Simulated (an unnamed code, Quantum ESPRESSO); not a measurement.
# K2Se (Fm-3m): the LO frequency by hand

Wanted: the LO mode of K2Se (Fm-3m) from the TO mode and the field response.

Calculated with Quantum ESPRESSO 7.5; DFT LDA, scalar-relativistic, plane waves, PseudoDojo norm-conserving pseudopotentials.

**1. Set-up**

The structure is cubic, space group Fm-3m (No. 225). The conventional cell has a = 7.451 Å, b = 7.451 Å, c = 7.451 Å, α = 90.00°, β = 90.00°, γ = 90.00°. Nearest to K lie 4 Se at 3.23 Å. Nearest to Se lie 8 K at 3.23 Å. Farther neighbours and most contacts between anions are not listed.

This is the cell after its relaxation at this level of theory, not the database cell from which that began.

**2. What the response run gave**

A linear-response run on the relaxed cell, with the response to an electric field; only its zone-centre results are used. Cutoff 78 Ry, k mesh 6×6×6.

The log of the run:

```text
[banners, grids, parts of the stress and lines that vanish by symmetry left out]
Program PHONON v.7.5
     Reading xml data from directory:

[...]
Exchange-correlation= PW
                           (   1   4   0   0   0   0   0)
[...]
kinetic-energy cut-off    =      78.0000  Ry
     charge density cut-off    =     312.0000  Ry
     convergence threshold     =      1.0E-18
[...]
Exchange-correlation= PW
                           (   1   4   0   0   0   0   0)
[...]
q = (   0.0000000   0.0000000   0.0000000 )
     49 Sym.Ops. (with q -> -q+G )
     G cutoff =  783.4345  (  64767 G-vectors)     FFT grid: ( 60, 60, 60)
     number of k points=    16
[...]
Mode symmetry, O_h (m-3m)  point group:
[...]
Dielectric constant
[...]
End of electric fields calculation
          Dielectric constant in cartesian axis
          (       3.441310501      -0.000000000      -0.000000000 )
          (       0.000000000       3.441310501      -0.000000000 )
          (      -0.000000000       0.000000000       3.441310501 )
          Effective charges (d Force / dE) in cartesian axis without acoustic sum rule applied (asr)
           atom    1  K     Mean Z*:        0.93005
      Ex  (        0.93005        0.00000       -0.00000 )
      Ey  (        0.00000        0.93005        0.00000 )
      Ez  (       -0.00000        0.00000        0.93005 )
           atom    2  K     Mean Z*:        0.93005
      Ex  (        0.93005       -0.00000       -0.00000 )
      Ey  (       -0.00000        0.93005        0.00000 )
      Ez  (       -0.00000        0.00000        0.93005 )
           atom    3  Se    Mean Z*:       -1.86197
      Ex  (       -1.86197        0.00000        0.00000 )
      Ey  (        0.00000       -1.86197        0.00000 )
      Ez  (       -0.00000        0.00000       -1.86197 )
          Effective charges Sum: Mean:       -0.00188
[...]
Effective charges (d Force / dE) in cartesian axis with asr applied:
           atom    1  K     Mean Z*:        0.93067
[...]
atom    2  K     Mean Z*:        0.93067
[...]
atom    3  Se    Mean Z*:       -1.86134
[...]
Representation #   1 modes #   1   2   3
[...]
End of self-consistent calculation
     Convergence has been achieved
     Representation #   2 modes #   4   5   6
[...]
End of self-consistent calculation
     Convergence has been achieved
     Representation #   3 modes #   7   8   9
[...]
End of self-consistent calculation
     Convergence has been achieved
[...]
Dielectric constant in cartesian axis
          (       3.441310501      -0.000000000      -0.000000000 )
          (       0.000000000       3.441310501      -0.000000000 )
          (      -0.000000000       0.000000000       3.441310501 )
          Effective charges (d Force / dE) in cartesian axis without acoustic sum rule applied (asr)
           atom    1  K     Mean Z*:        0.93005
      Ex  (        0.93005        0.00000       -0.00000 )
      Ey  (        0.00000        0.93005        0.00000 )
      Ez  (       -0.00000        0.00000        0.93005 )
           atom    2  K     Mean Z*:        0.93005
      Ex  (        0.93005       -0.00000       -0.00000 )
      Ey  (       -0.00000        0.93005        0.00000 )
      Ez  (       -0.00000        0.00000        0.93005 )
           atom    3  Se    Mean Z*:       -1.86197
      Ex  (       -1.86197        0.00000        0.00000 )
      Ey  (        0.00000       -1.86197        0.00000 )
      Ez  (       -0.00000        0.00000       -1.86197 )
          Effective charges Sum: Mean:       -0.00188
[...]
Effective charges (d Force / dE) in cartesian axis with asr applied:
           atom    1  K     Mean Z*:        0.93067
[...]
atom    2  K     Mean Z*:        0.93067
[...]
atom    3  Se    Mean Z*:       -1.86134
[...]
q = (    0.000000000   0.000000000   0.000000000 )
[...]
freq (    1) =      -0.078532 [THz] =      -2.619533 [cm-1]
     freq (    2) =      -0.078532 [THz] =      -2.619533 [cm-1]
     freq (    3) =      -0.078532 [THz] =      -2.619533 [cm-1]
     freq (    4) =       3.819795 [THz] =     127.414661 [cm-1]
     freq (    5) =       3.819795 [THz] =     127.414661 [cm-1]
     freq (    6) =       3.819795 [THz] =     127.414661 [cm-1]
     freq (    7) =       4.000865 [THz] =     133.454498 [cm-1]
     freq (    8) =       4.000865 [THz] =     133.454498 [cm-1]
     freq (    9) =       4.000865 [THz] =     133.454498 [cm-1]
[...]
Mode symmetry, O_h (m-3m)  point group:
     freq (   1-   3) =         -2.6  [cm-1]   --> T_1u G_15  G_4- I
     freq (   4-   6) =        127.4  [cm-1]   --> T_2g G_25' G_5+ R
     freq (   7-   9) =        133.5  [cm-1]   --> T_1u G_15  G_4- I

   JOB DONE.
```

```csv
quantity,value
cell volume Ω (Å³),103.419
mass of K (u),39.098
mass of Se (u),78.971
"Born charge of K, raw (e)",0.930
"Born charge of Se, raw (e)",-1.862
ε∞,3.441
ω(TO) after the sum rule (cm⁻¹),133.5
```

**3. The calculation**

The charges must sum to zero over the cell; taking off their mean, -0.001 e, leaves Z* = -1.861 e on Se. In the polar mode Se moves against the two K, so the reduced mass is μ = 78.97 × 78.20 / 157.17 = 39.291 u.

A longitudinal wave builds up a field that adds to the restoring force: ω(LO)² = ω(TO)² + 4π Z*² / (μ Ω ε∞), in Hartree atomic units. With μ = 71623 electron masses and Ω = 697.91 bohr³ the second term is 2.5310e-07 Ha², or 12191 cm⁻² (1 Ha = 219474.6 cm⁻¹).

So ω(LO) = √(17817 + 12191) = 173.2 cm⁻¹, and by the Lyddane-Sachs-Teller relation ε₀ = ε∞ (ω(LO)/ω(TO))² = 5.80.

**4. Check against the program**

The analysis program adds the same non-analytic term to the full matrix, here for q along (1 0 0).

The log of the run:

```text
[banners, grids, parts of the stress and lines that vanish by symmetry left out]
[banner, memory and clock lines left out]
Program DYNMAT v.7.5

     Reading Dynamical Matrix from file g.dyn
     ...Force constants read
     ...epsilon and Z* read

     Polarizability (A^3 units)
     multiply by 0.551338 for Clausius-Mossotti correction
        20.091543    0.000000   -0.000000
        -0.000000   20.091543    0.000000
        -0.000000   -0.000000   20.091543

     IR activities are in (D/A)^2/amu units

# mode   [cm-1]    [THz]      IR
    1     -0.00   -0.0000    0.0000
    2     -0.00   -0.0000    0.0000
[...]
8    133.48    4.0016    2.0344
    9    173.23    5.1933    2.0344

[end of the log left out, with the tail of the file of modes that dynmat.x writes under the same name]
```

ε₀ comes from the program's run without a direction of q.

```csv
quantity,by hand,program
ω(LO) (cm⁻¹),173.2,173.2
ε₀,5.80,5.80
```

**5. What came out**

```yaml
to_mode: 133.5 cm⁻¹
lo_mode: 173.2 cm⁻¹
static_dielectric_constant: 5.796
```

**Reading.** The LO mode of K2Se (Fm-3m) lies at 173 cm⁻¹, 40 cm⁻¹ above the TO mode; the formula meets the program within 0.1 cm⁻¹, as it must for a cubic crystal with one polar mode. ω(LO)² − ω(TO)² goes with Z*²/ε∞: an error of 5 % in ε∞ would move the LO mode by 1.7 cm⁻¹, and semilocal functionals tend to overestimate ε∞. These are harmonic values at zero temperature, at the volume of this functional, for the structure held cubic; stability elsewhere in the zone is no part of this calculation.

Wall times in the study that this comes from, which may hold more runs than are used here (LDA, K2Se, 3 atoms, k-mesh 6×6×6, cutoff 78 Ry), on shared hosts:

| program | run | hardware | runs | wall time |
| --- | --- | --- | --- | --- |
| Quantum ESPRESSO's pw.x | SCF | 4 MPI ranks of Arm Neoverse V1 | 1 | 18 s |
| Quantum ESPRESSO's ph.x | phonons by linear response | 4 MPI ranks of Arm Neoverse V1 | 1 | 8.6 min |
| Quantum ESPRESSO's dynmat.x | zone-centre modes, IR and Raman | 1 thread of Arm Neoverse V1 | 2 | 0.45 s each |

Each time is that of one step. Some steps read the files of earlier runs, which need not all be listed here.

[Host names and launcher messages were left out of these logs when they were recorded.]

[Logs are printed without paths, hosts, clocks, repeated set-up lines and the standing remarks that a program may print on its own settings, such as how far it seeks lower states.]

[Hosts, paths, dates, database ids (printed as entryN), source tags and the programs' standing remarks are cut or masked in the printed files.]
